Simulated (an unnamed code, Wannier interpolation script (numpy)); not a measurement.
# Au: Hall response at cheaper and tighter settings, part 2 of 2

Aim: repeat the whole chain for Au with tighter settings, and see what each step buys.

unnamed code; PBEsol, plane waves, spinors with spin–orbit coupling; Wannier interpolation.

So far. Step 8 (SCF on spinors, the unnamed code): The run, held to time reversal, converged; its Fermi energy lies at 20.79 eV on this program's zero. Step 8 (SCF on spinors, the unnamed code): Against the run before, the free energy moves by 14 meV an atom.

The database entry behind the starting cell differs from later determinations by our own check (0.1 to 0.3 % short, probably kX units), so it need not match the best structure at ambient conditions.

### 9. The Wannier set

Level of this step: PBEsol plane-wave DFT on spinors with spin-orbit coupling, PAW potentials; Wannier functions (unnamed code).

The Wannier step is made anew for this run.

Trial orbitals: Au 6s, Au 6p and Au 5d (18 spinor functions). The windows are counted from the Fermi energy of the run before: outer to 37.9 eV above it, frozen to 4.0 eV.

input.yaml

```yaml
crystal:
  lattice:
    - [0.0, 2.035, 2.035]
    - [2.035, 0.0, 2.035]
    - [2.035, 2.035, 0.0]
  atoms:
    - { symbol: Au, position: [0.0, 0.0, 0.0] }
kpoints:
  mp_grid: { grid: [11, 11, 11] }
scf:
  occupations: { method: fermi_dirac, width: 0.05 }
  n_extra_bands: 9
  max_iter: 120
hamiltonian:
  xc: pbesol
magnetization:
  noncollinear: true
  spin_orbit: true
checkpoint:
  read: ck
output:
  wannier:
    kmesh: [7, 7, 7]
    projections:
      - { species: Au, l: s, shell: 6 }
      - { species: Au, l: p, shell: 6 }
      - { species: Au, l: d, shell: 5 }
    seedname: w
    disentanglement: { window: [10.58, 58.64], frozen_window: [10.58, 24.79] }
```

Command:

```bash
dft run input.yaml --threads 2 --pin off --max-ram 5120MiB --backend cpu --events-out ev --progress --plain --runs-dir out
```

Numbers of over 12 decimals in the logs are rounded to 6 here.

The log of the run:

```text
[...]
Crystal: 1 atoms, lattice volume = 16.855 Å³
Basis set: ecut = 420 eV, 331 PW (Γ)
Bands: 28, of which v1, the nominal top of the filled ones, is band 19 counted from 1 (18 counted from 0)
Symmetry: 48 space group operations + 48 with time reversal
[...]
k-points: 56 of 1331
Projection manifold: j_resolved (fully-relativistic pseudo-atomic orbitals)
[...]
k-point 0: bands = [... 15 lower, 16.6087, 17.8604, 17.8604, 17.8604, 17.8604, 35.1746, 35.1746, 38.3746, ... 5 higher]
  k-point 1: bands = [... 15 lower, 16.6568, 17.7700, 17.7700, 17.8787, 17.8787, 35.4978, 35.4978, 37.3613, ... 5 higher]
  k-point 2: bands = [... 15 lower, 16.8426, 17.5990, 17.5990, 18.0092, 18.0092, 34.3034, 34.3034, 36.3401, ... 5 higher]
  k-point 55: bands = [... 15 lower, 17.6354, 19.1348, 19.1348, 24.9720, 24.9720, 26.3934, 26.3934, 27.8021, ... 5 higher]
[key lines of the parts left out:]
SCF converged after 2 iterations
Magnetization: |M| = 0.0000 μB,  M = (+0.0000, +0.0000, +0.0000) μB
Free energy (F): -13043.872859 eV
Fermi energy:    20.791801 eV
```

It took 14 s on 2 threads of Arm Neoverse V1, shared host; peak memory 0.75 GiB.

The run wrote the overlaps, projections and energies for the next step.

### 10. Interpolation on dense meshes

The script again builds its own model from the overlaps and sums it.

berry.in

```
seed = w
model = projections
fermi_energy = 20.79171
temperature = 300
threads = 2
electrons = 11
meshes = 35 35 35  70 70 70  105 105 105
reduce_mesh = true
outer_window = 10.58 57.81
frozen_window = 10.58 24.79
subspace_iterations = 15
spread_steps = 150
start = atomic
l_leaves_out = 2  # p shells of the metals
broadening = 0.1
bands_file = bands.tsv
path = 0 0 0  0.5 0 0.5  0.625 0.25 0.625  0.375 0.375 0.75  0 0 0  0.5 0.5 0.5
check_window = 1.5
```

Command:

```bash
python berry.py berry.in
```

The log of the run:

```text
Wannier interpolation of Berry-phase quantities

 bands 46, functions 18, k-points 343 (7 7 7), neighbours 8
 states in the outer window: 32 to 36; frozen: 12 to 14
 subspace: Omega_I = 14.5051 A^2 after 15 iterations; least singular value of the projections 9.55e-02; spread descent 17 steps; share on the trial orbitals 0.9912
 total spread 23.6039 A^2
   n      centre (A)                     spread (A^2)
   1    0.0000    0.0000    0.0000     1.6464
   2    0.0000    0.0000    0.0000     1.6464
   3    0.0000    0.0000    0.0000     2.1065
   4    0.0000    0.0000    0.0000     2.1065
   5    0.0000    0.0000    0.0000     2.1065
   6    0.0000    0.0000    0.0000     2.1065
[...]
sums are averaged over 96 operations of the point group (48 with time reversal)
 Fermi level of the model for 11 electrons at 300 K: 20.8467 eV (+55 meV from the typed one)

 bands on the path within 1.5 eV of the Fermi level: miss against the run's own, r.m.s. 22.9 meV, largest 93 meV (108 levels)
 model ready after 10 s

 anomalous Hall conductivity at the Fermi level (S/cm)
   mesh            T = 0: yz          zx          xy    |  T: yz          zx          xy       seconds   points summed
   35   35   35          0.0         0.0         0.0  |         0.0         0.0         0.0      12.6     42875
   70   70   70          0.0         0.0         0.0  |         0.0         0.0         0.0       5.0     16121
  105  105  105          0.0         0.0         0.0  |         0.0         0.0         0.0      11.8     41160
 mesh 35 35 35: spin Hall z:xy x:yz y:zx     381.0     381.0     381.0; orbital     228.3     228.3     228.3; Nernst   0.000   0.000   0.000
 mesh 70 70 70: spin Hall z:xy x:yz y:zx     381.0     381.0     381.0; orbital     228.2     228.2     228.2; Nernst   0.000   0.000   0.000
 mesh 105 105 105: spin Hall z:xy x:yz y:zx     381.2     381.2     381.2; orbital     228.3     228.3     228.3; Nernst   0.000   0.000   0.000
 largest part removed by the averaging on the shifted mesh 35 35 35 (noise of model and mesh): ahc 0, shc 1, ohc 2

 at the Fermi level, T = 300 K: states below 11.000, density of states 0.307 /eV a cell
[...]
plasma energies xx yy zz (eV):    8.667    8.667    8.667
[...]
spin Hall conductivity ((hbar/e) S/cm); rows current, columns field
   x         0.0        0.0        0.0
             0.0        0.0      381.2
             0.0     -381.2        0.0
   y         0.0        0.0     -381.2
             0.0        0.0        0.0
           381.2        0.0        0.0
   z         0.0      381.2        0.0
          -381.2        0.0        0.0
             0.0        0.0        0.0
 orbital (atom-centred) Hall conductivity ((hbar/e) S/cm); rows current, columns field
   x         0.0        0.0        0.0
             0.0        0.0      228.3
             0.0     -228.3        0.0
   y         0.0        0.0     -228.3
             0.0        0.0        0.0
           228.3        0.0        0.0
   z         0.0      228.3        0.0
          -228.3        0.0        0.0
             0.0        0.0        0.0
[...]
done after 39 s
```

It took 40 s on 2 threads; peak memory 0.49 GiB; 71 s of CPU time.

Counting electrons on the dense mesh moves the Fermi energy by +55 meV from the typed one; the mesh and smearing of the self-consistent run and the miss of the model all enter. All sums of the script use the moved value.

The model follows the run's bands within 1.5 eV of the Fermi energy to 23 meV r.m.s. and 93 meV at worst, inside the 50 and 400 meV that were set as limits.

On the meshes from coarse to fine the spin Hall component z:xy at 300 K reads 381, 381 and 381 (hbar/e) S/cm. The last step changes it by under 1 %, so at the Fermi energy the sum has settled for this model.

### 11. Side by side

| run | spin Hall conductivity ((hbar/e) S/cm) | miss along the path near the Fermi energy, r.m.s. (eV) | core-minutes |
| --- | --- | --- | --- |
| 420 eV, SCF 9×9×9, Wannier 6×6×6 | 379 | 0.0239 | 1.7 |
| 420 eV, SCF 11×11×11, Wannier 7×7×7 | 381 | 0.0229 | 1.9 |

The runs together, line z:xy. The spin Hall conductivity, z:xy by shift of the Fermi energy, zero at the neutral filling; values in (hbar/e) S/cm:

| shift of the Fermi energy (eV) | 420 eV, SCF 9×9×9, Wannier 6×6×6 | 420 eV, SCF 11×11×11, Wannier 7×7×7 |
| --- | --- | --- |
| -1.50 | 1344 | 1349 |
| -1.40 | 1155 | 1166 |
| -1.35 | 1084 | 1090 |
| -1.25 | 960 | 965 |
| -1.20 | 907 | 911 |
| -1.10 | 816 | 819 |
| -1.00 | 744 | 746 |
| -0.95 | 713 | 716 |
| -0.85 | 658 | 660 |
| -0.75 | 609 | 612 |
| -0.70 | 586 | 590 |
| -0.60 | 546 | 549 |
| -0.55 | 527 | 530 |
| -0.45 | 493 | 496 |
| -0.35 | 463 | 466 |
| -0.30 | 449 | 452 |
| -0.20 | 423 | 426 |
| -0.10 | 400 | 402 |
| -0.05 | 389 | 392 |
| 0.00 | 379 | 381 |
| 0.05 | 369 | 371 |
| 0.10 | 360 | 362 |
| 0.20 | 342 | 345 |
| 0.30 | 327 | 329 |
| 0.35 | 320 | 322 |
| 0.45 | 306 | 308 |
| 0.55 | 294 | 296 |
| 0.60 | 289 | 290 |
| 0.70 | 278 | 280 |
| 0.75 | 274 | 274 |
| 0.85 | 264 | 265 |
| 0.95 | 256 | 257 |
| 1.00 | 252 | 253 |
| 1.10 | 245 | 246 |
| 1.20 | 239 | 240 |
| 1.25 | 236 | 237 |
| 1.35 | 232 | 232 |
| 1.40 | 230 | 230 |
| 1.50 | 226 | 226 |

### 12. Summary of results

| Property | Result |
| --- | --- |
| spin Hall conductivity z:xy, 420 eV, SCF 9×9×9, Wannier 6×6×6 | 379 (hbar/e) S/cm |
| spin Hall conductivity z:xy, 420 eV, SCF 11×11×11, Wannier 7×7×7 | 381 (hbar/e) S/cm |

Runs whose values don't stand are left out. From the first to the last of the runs compared the spin Hall conductivity goes from 379 to 381 (hbar/e) S/cm, at 1.1 times the cost; the last two runs agree within 1 %. Only the intrinsic part is computed; wherever there are carriers, scattering adds side-jump and skew parts of either sign.

[Logs and program files are shortened in this print: banners, set-up blocks, solver, clock and traceback lines can be left out without a mark of their own.]

[Logs are printed without paths, hosts, clocks, repeated set-up lines and the standing remarks that a program may print on its own settings, such as how far it seeks lower states.]

[Hosts, paths, dates, database ids (printed as entryN), source tags and the programs' standing remarks are cut or masked in the printed files.]

[Where a cell is said to come from a database of computed structures, the database is the Materials Project.]

[Lattice constants of own cells that a recipe calls measured were typed without a cited source.]
